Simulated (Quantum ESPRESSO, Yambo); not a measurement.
# Excitons of BP (P6_3mc) on ever denser meshes, part 4 of 4

Aim: the absorption spectrum of BP (P6_3mc) with electron-hole interaction, and what each part of the kernel does.

Quantum ESPRESSO 7.5 and Yambo 5.3.0; LDA and many-body steps on it, plane waves. Known limits of the many-body steps: not at the basis limit; coarse k mesh; bindings not settled in the k mesh.

So far. Step 17 (Empty states on the mesh, 12×12×6 mesh, 25 bands): On this mesh the gap is 0.925 eV.

## (19) k mesh (12×12×6)

This step: Bethe-Salpeter equation on LDA with a scissors shift, plane waves, norm-conserving pseudopotentials.

Contents of bse15.in:

```
optics
bss
bse
em1s
dipoles
rim_cut
RandQpts= 1000000
RandGvec= 1 RL
Chimod= "HARTREE"
BSKmod= "SEX"
BSEmod= "resonant"
BSSmod= "h"
BSENGexx= 30 Ry
BSENGBlk= 4 Ry
% BSEQptR
 1 | 1 |
%
% BSEBands
 6 | 11 |
%
% BEnRange
 0 | 7 | eV
%
% BDmRange
 0.1 | 0.1 | eV
%
BEnSteps= 141
% BLongDir
 1 | 0 | 0 |
%
% BndsRnXs
 1 | 25 |
%
NGsBlkXs= 4 Ry
% LongDrXs
 1 | 1 | 1 |
%
% KfnQP_E
 0.825 | 1.0 | 1.0 |
%
BSHayTrs= -0.02
```

Command:

```
> OMP_NUM_THREADS=1 mpirun -n 4 yambo -F bse15.in -J bse15 -C bse15 > bse15.log
```

What it wrote:

```text
 Yambo, version 5.3.0

 [02] CORE Variables Setup
 =========================

  [... cell, symmetries and grids as in the set-up ...]

  [02.05] Energies & Occupations
  ==============================

  [X] === General ===
  [X] Electronic Temperature                        :  0.000000  0.000000 [eV K]
  [X] Bosonic    Temperature                        :  0.000000  0.000000 [eV K]
  [X] Finite Temperature mode                       : no
  [X] El. density                                   :  0.34356E+24 [cm-3]
[...]
============================

   [08.01.07] Haydock Solver in the optics basis @q1 using the hermitian scheme
   ============================================================================

   Accuracy (requested)      : -0.020000 [o/o]

   [WARNING] [EPS_extend] Possible inaccuracy in the EPS prolungation

   [WARNING] [EPS_extend] Possible inaccuracy in the EPS prolungation

   [WARNING] [EPS_extend] Possible inaccuracy in the EPS prolungation

[...]
[WARNING] [EPS_extend] Possible inaccuracy in the EPS prolungation

   [WARNING] [EPS_extend] Possible inaccuracy in the EPS prolungation
   Iterations                :   83

 [11] Game Over & Game summary
```

This step gave:

```
transitions in the window           : 7776
direct gap of the transition levels : 3.555 eV
```

Field along x; broadening 0.1 eV; transition window only. Limits: finite bands, cutoff and mesh; exciton not shown settled in the k mesh. ε₂ against photon energy; read off at these points:

```csv
photon energy (eV),BSE,no electron-hole interaction
0.00,0.0427,0.0361
0.20,0.0458,0.0385
0.40,0.0492,0.0411
0.60,0.0530,0.0440
0.80,0.0574,0.0473
1.00,0.0623,0.0509
1.20,0.0678,0.0550
1.40,0.0742,0.0596
1.60,0.0815,0.0649
1.80,0.0901,0.0709
2.00,0.100,0.0778
2.20,0.112,0.0859
2.40,0.127,0.0954
2.60,0.145,0.107
2.80,0.167,0.121
3.00,0.197,0.138
3.20,0.240,0.160
3.40,0.309,0.192
3.60,0.454,0.244
3.80,1.07,0.354
4.00,1.22,0.802
4.20,1.73,0.784
4.40,2.22,1.27
4.60,2.46,1.31
4.80,4.54,1.93
5.00,4.23,3.03
5.20,6.23,2.65
5.40,12.2,3.60
5.60,30.1,6.30
5.70,45.9,8.09
5.80,38.0,12.3
6.00,30.3,27.4
6.20,14.7,29.7
6.25,14.4,30.5
6.40,16.1,20.2
6.60,13.7,19.5
6.80,10.3,18.4
7.00,9.38,16.2
```

The window of bands is narrower than in the first exciton run, so this row is not like for like with it.

The program warns that the window of bands cuts a degenerate level, which breaks the symmetry of states and spectrum.

## (20) The runs together

```csv
run,mesh,transitions,broadening (eV),direct gap (eV),lowest state (eV),binding (eV),mesh cell's term (eV),tallest peak (eV),height
excitons,6×6×4,5184,0.1,3.555,3.340,0.214,0.224,5.45,98.6
levels from G0W0,6×6×4,3600,0.1,3.555,3.342,0.212,0.224,5.60,90.6
triplet (no exchange term),6×6×4,3600,0.1,3.555,3.331,0.224,0.224,-,-
field along z,6×6×4,5184,0.1,3.555,-,-,-,5.75,45.2
beyond Tamm-Dancoff,6×6×4,2304,0.1,3.555,3.341,0.214,0.224,5.45,89.7
finite momentum (q 2),6×6×4,2880,0.1,-,3.603,-,-,6.40,59.2
finite momentum (q 3),6×6×4,2880,0.1,-,4.079,-,-,-,-
RPA with local fields (no direct term),6×6×4,5184,0.1,3.555,-,-,-,6.10,49.9
k mesh (9×9×4),9×9×4,8100,0.1,3.555,-,-,-,5.55,64.0
k mesh (12×12×6),12×12×6,7776,0.1,3.555,-,-,-,5.70,45.9
```

## (21) Outcome

* excitons: lowest state 3.340 eV (not settled in the k mesh)
* levels from G0W0: lowest state 3.342 eV (not settled in the k mesh)
* triplet (no exchange term): lowest state 3.331 eV (not settled in the k mesh)
* field along z: tallest peak 5.8 eV
* beyond Tamm-Dancoff: lowest state 3.341 eV (not settled in the k mesh)
* finite momentum (q 2): lowest state 3.603 eV (not settled in the k mesh)
* finite momentum (q 3): lowest state 4.079 eV (not settled in the k mesh)
* RPA with local fields (no direct term): tallest peak 6.1 eV
* k mesh (9×9×4): tallest peak 5.5 eV
* k mesh (12×12×6): tallest peak 5.7 eV

On the 6×6×4 mesh the lowest exciton lies at 3.340 eV, 0.214 eV below the direct gap; one cell of the mesh carries a screened Coulomb term of 0.22 eV by a cubic estimate, rough for this lattice, so this binding is not shown settled. That state is dark or weak; the first strong one lies at 3.784 eV. Bindings below are those of the lowest state. Levels from G0W0, against «excitons (6×6×4)»: the lowest state stays within 0.01 eV (keys changed: BSEBands, BEnSteps, KfnQP_E, BEnRange and the band window). Triplet (no exchange term), against «excitons (6×6×4)»: the lowest state moves by −0.010 eV (keys changed: BSEBands, BSENGexx, BEnSteps, BEnRange and the band window). Triplets are dark. Field along z, against «excitons (6×6×4)»: the tallest peak goes from 5.45 eV to 5.75 eV (keys changed: BSSmod, BLongDir and BSHayTrs). Beyond Tamm-Dancoff, against «excitons (6×6×4)»: the lowest state stays within 0.01 eV (keys changed: BSEBands, BSEmod, BEnSteps, BEnRange and the band window). Finite momentum (q 2), against «excitons (6×6×4)»: the lowest state moves by +0.263 eV (keys changed: BSEBands, BSEQptR, BEnSteps, BEnRange and the band window). Finite momentum (q 3), against «excitons (6×6×4)»: the lowest state moves by +0.739 eV (keys changed: BSEBands, BSEQptR, BEnSteps, BEnRange and the band window). RPA with local fields (no direct term), against «excitons (6×6×4)»: the tallest peak goes from 5.45 eV to 6.10 eV (keys changed: BSKmod, BSSmod and BSHayTrs). k mesh (9×9×4), against «excitons (6×6×4)»: the tallest peak goes from 5.45 eV to 5.55 eV (keys changed: BndsRnXs, NGsBlkXs, BSEBands, BSENGBlk, BSSmod, BEnSteps, BSHayTrs, BEnRange, the mesh and the band window). k mesh (12×12×6), against «k mesh (9×9×4)»: the tallest peak goes from 5.55 eV to 5.70 eV (keys changed: BSEBands, the mesh and the band window). A rigid shift treats all transitions alike. In the G0W0 table the openings from the upper filled bands to the empty bands at the same k run from +0.81 to +1.45 eV (median +1.04), where the shift is +0.82 eV, so peaks stand off by such differences. Lines within a few meV of each other can be one level split by numerical noise, or distinct levels. Screening is static and electronic alone, and only transitions inside the band window count.

[Paths, hosts, dates, memory and timing lines, banners, echoed tables and standing remarks are left out of the program output.]

[Logs are printed without paths, hosts, clocks, repeated set-up lines and the standing remarks that a program may print on its own settings, such as how far it seeks lower states.]

[Runs of the session that timed out or met a known fault of the program may be left out.]

[Hosts, paths, dates, database ids (printed as entryN), source tags and the programs' standing remarks are cut or masked in the printed files.]
